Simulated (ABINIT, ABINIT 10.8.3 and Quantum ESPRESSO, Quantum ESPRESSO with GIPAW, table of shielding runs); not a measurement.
**NMR shieldings of RbCl in space group Pm-3m by two methods**

How well do two plane-wave methods agree on the shieldings of RbCl in space group Pm-3m?

Program: ABINIT 10.8.3 and Quantum ESPRESSO with GIPAW. Level of theory: DFT, plane-wave PAW; levels as the steps name them. Results are calculated unless marked as measured.

This is a report of a sequence of runs, with most program output left out.

## Step 1: The starting structure

It takes space group Pm-3m (No. 221, cubic). The conventional cell has a = 3.740 Å, b = 3.740 Å, c = 3.740 Å, α = 90.00°, β = 90.00°, γ = 90.00°. Rb has 8 Cl at 3.24 Å nearest. Nearest to Cl lie 8 Rb at 3.24 Å. Farther neighbours and most contacts between anions are not listed.

## Step 2: GIPAW: ground state

The first road is linear response to a uniform field, which keeps the symmetry and yields every site at once.

A patched development version of Quantum ESPRESSO; PAW files made with ld1.x from the pslibrary 1.0.0 recipes.

scf.in reads:

```
&control
  calculation = 'scf'
  prefix = 'x'
  outdir = './tmp/'
  pseudo_dir = './'
/
&system
  ibrav = 0
  nat = 2
  ntyp = 2
  ecutwfc = 55
  ecutrho = 330
  nbnd = 10
/
&electrons
  conv_thr = 1.0d-10
  mixing_beta = 0.7
  electron_maxstep = 100
/
ATOMIC_SPECIES
  Rb 85.468 Rb.pbe-spn-kjpaw_psl.1.0.0-gipaw.UPF
  Cl 35.450 Cl.pbe-n-kjpaw_psl.1.0.0-gipaw.UPF
CELL_PARAMETERS angstrom
  3.74000000 0.00000000 0.00000000
  0.00000000 3.74000000 0.00000000
  0.00000000 0.00000000 3.74000000
ATOMIC_POSITIONS crystal
  Rb 0.00000000 0.00000000 0.00000000
  Cl 0.50000000 0.50000000 0.50000000
K_POINTS automatic
  5 5 5 0 0 0
```

Launch:

```bash
$ mpirun -np 4 pw.x -nk 4 -in scf.in > scf.out
```

Run time: 4.6 s. Hardware: 4 MPI ranks of Arm Neoverse V2, shared host; peak memory 0.41 GiB.

## Step 3: GIPAW: response

nmr.in reads:

```
&inputgipaw
  job = 'nmr'
  prefix = 'x'
  tmp_dir = './tmp/'
  restart_mode = 'from_scratch'
  verbosity = 'low'
  q_gipaw = 0.01
  spline_ps = .true.
  conv_threshold = 1.0d-14
  use_nmr_macroscopic_shape = .false.
  pawproj(1) = .true.
  pawproj(2) = .true.
/
```

Launch:

```bash
$ mpirun -np 4 gipaw.x -in nmr.in > nmr.out
```

The job ended after 21 s (4 MPI ranks; peak memory 0.29 GiB; 83 s of CPU time).

## Step 4: Converse method: dipole on Rb1; PBE, zora 0, 25 Ha, 4×4×4 (shifted)

A nuclear dipole of one atomic unit is put on one atom. The ground state with the dipole is followed by the k-derivatives of the wave functions, and the induced orbital moment, with its sign turned, is the shielding tensor applied to the dipole's direction; the site's symmetry gives the rest. The dipole breaks time reversal, so the whole zone is sampled. JTH 2.0 datasets hold the cores' Lamb term.

run.abi reads:

```
ndtset 2
acell 3*1.0 Angstrom
rprim
  3.74000000 0.00000000 0.00000000
  0.00000000 3.74000000 0.00000000
  0.00000000 0.00000000 3.74000000
natom 2
ntypat 2
znucl 37 17
typat 1 2
xred
  0.00000000 0.00000000 0.00000000
  0.50000000 0.50000000 0.50000000
pseudos "Rb_PBE_JTH.xml, Cl_PBE_JTH.xml"
ecut 25
pawecutdg 50
pawovlp -1
kptopt 3
ngkpt 4 4 4
nshiftk 1
shiftk 0.5 0.5 0.5
nband 8
occopt 1
nsym 1
symmorphi 0
istwfk *1
chkprim 0
chksymbreak 0
chksymtnons 0
optforces 0
optstress 0
pawcpxocc 2
usexcnhat 0
paral_atom 0
paral_kgb 0
prtden 0
prteig 0
prtebands 0
prtgsr 0
natnd 1
iatnd 1
atndlist 1 0 0
tolvrs1 1d-14
nstep1 50
rfddk2 1
rfdir2 1 1 1
iscf2 -3
getwfk2 -1
orbmag2 2
tolwfr2 1d-18
nstep2 30
prtwf2 0
```

Launch:

```bash
$ abinit run.abi > log
```

Along the dipole the shielding is 2951.1 ppm. The Chern vector, which should vanish, has length 1.7e-07.

## Step 5: Converse method: dipole on Rb1; PBE, zora 3, 25 Ha, 4×4×4 (shifted)

Against a zora 0 run on the same mesh, two-component wave functions with spin-orbit coupling and the ZORA dipole terms are switched on, to see what they add.

run.abi: that of step 4 with these lines changed.

```diff
@@ -21,4 +21,6 @@
 shiftk 0.5 0.5 0.5
-nband 8
+nband 16
 occopt 1
+zora 3
+nspinor 2
 nsym 1
```

Launch:

```bash
$ abinit run.abi > log
```

Along the dipole the shielding is 2968.4 ppm. The Chern vector, which should vanish, has length 7.0e-08.

## Step 6: Converse method: dipole on Rb1; LDA, zora 0, 25 Ha, 4×4×4 (shifted)

Against the PBE run at zora 0 on the same mesh, the functional is changed.

run.abi: that of step 5 with these lines changed.

```diff
@@ -13,3 +13,3 @@
   0.50000000 0.50000000 0.50000000
-pseudos "Rb_PBE_JTH.xml, Cl_PBE_JTH.xml"
+pseudos "Rb_LDA_JTH.xml, Cl_LDA_JTH.xml"
 ecut 25
@@ -21,6 +21,4 @@
 shiftk 0.5 0.5 0.5
-nband 16
+nband 8
 occopt 1
-zora 3
-nspinor 2
 nsym 1
```

Launch:

```bash
$ abinit run.abi > log
```

Along the dipole the shielding is 2890.3 ppm. The Chern vector, which should vanish, has length 2.6e-07. In mesh series on salts like this, lengths over 2.5e-7 went with errors from several ppm on light ions to many hundreds on heavy ones, so the run counts as not converged.

## Step 7: A bad input

run.abi: that of step 6 with these lines changed.

```diff
@@ -13,3 +13,3 @@
   0.50000000 0.50000000 0.50000000
-pseudos "Rb_LDA_JTH.xml, Cl_LDA_JTH.xml"
+pseudos "Rb_PBE_JTH.xml, Cl_PBE_JTH.xml"
 ecut 25
@@ -21,3 +21,3 @@
 shiftk 0.5 0.5 0.5
-nband 8
+nband 10
 occopt 1
```

Launch:

```bash
$ abinit run.abi > log
```

The run did not converge within its steps. The fault: empty bands under fixed occupations.

## Step 8: All levels side by side

The runs with the dipole on the other atom differ from those above in iatnd alone.

| level | dipole on | shielding along it (ppm) | Chern vector |
| --- | --- | --- | --- |
| PBE, zora 0, 25 Ha, 4×4×4 (shifted) | Rb1 | 2951.1 | 1.7e-07 |
| PBE, zora 0, 25 Ha, 4×4×4 (shifted) | Cl2 | 818.5 | 4.7e-07 |
| PBE, zora 3, 25 Ha, 4×4×4 (shifted) | Rb1 | 2968.4 | 7.0e-08 |
| PBE, zora 3, 25 Ha, 4×4×4 (shifted) | Cl2 | 820.7 | 4.2e-07 |
| LDA, zora 0, 25 Ha, 4×4×4 (shifted) | Rb1 | 2890.3 | 2.6e-07 |
| LDA, zora 0, 25 Ha, 4×4×4 (shifted) | Cl2 | 775.3 | 7.1e-07 |

Isotropic shieldings in ppm, all without the macroscopic shape term. Core time is summed over the runs of a row, on shared hosts.

| method | functional | relativity | cutoff | mesh | core time | σ Rb1 | σ Cl2 |
| --- | --- | --- | --- | --- | --- | --- | --- |
| GIPAW | PBE | scalar | 55 Ry | 5×5×5 | 1.7 min | 2958.9 | 786.6 |
| converse (too coarse for a site) | PBE | zora 0 | 25 Ha | 4×4×4, shifted | – | 2951.1 | 818.5 |
| converse (too coarse for a site) | PBE | zora 3 | 25 Ha | 4×4×4, shifted | – | 2968.4 | 820.7 |
| converse (too coarse for a site) | LDA | zora 0 | 25 Ha | 4×4×4, shifted | – | 2890.3 | 775.3 |

## Step 9: Results

```json
{"σ_iso of 87Rb (Rb1), GIPAW": "2958.9 ppm", "σ_iso of 87Rb (Rb1), converse, zora 0": "2951.1 ppm", "σ_iso of 35Cl (Cl2), GIPAW": "786.6 ppm", "σ_iso of 35Cl (Cl2), converse, zora 0, not converged": "818.5 ppm"}
```

On the one mesh run at this cutoff the Chern vector is over 2.5e-7 for the dipole on Cl2, so the converse value there is not converged with mesh or cutoff. The converse values lie -7.8 ppm (Rb1) and +31.9 ppm (Cl2) from GIPAW's. GIPAW's own mesh and cutoff were not varied. Going from zora 0 to zora 3 on the same mesh moves Rb1 by +17.2 ppm and Cl2 by +2.2 ppm. These runs aren't converged for every site and their mesh errors needn't cancel. That step holds the scalar ZORA dipole terms as well as spin-orbit coupling, for the valence alone: the frozen cores keep their Lamb term, so their own relativistic and spin response is missing. The spin response has no exchange-correlation kernel (nspden 1). LDA in place of PBE moves Rb1 by -60.8 ppm and Cl2 by -43.2 ppm. The mesh is too coarse for a site at least, so part of that may be mesh error. This build of gipaw.x prints that it isn't audited and that its numbers are no references by themselves. Atoms are fixed at the given structure, with no thermal motion. The shape term of a sphere, left out, would add about 11 ppm to every shielding, by GIPAW's valence susceptibility. The CsCl type is a high-pressure form for this salt, here at the volume of its database entry.

[Logs are printed without paths, hosts, clocks, repeated set-up lines and the standing remarks that a program may print on its own settings, such as how far it seeks lower states.]

[Hosts, paths, dates, database ids (printed as entryN), source tags and the programs' standing remarks are cut or masked in the printed files.]

[This study's Quantum ESPRESSO runs used a patched development version (8.0dev).]
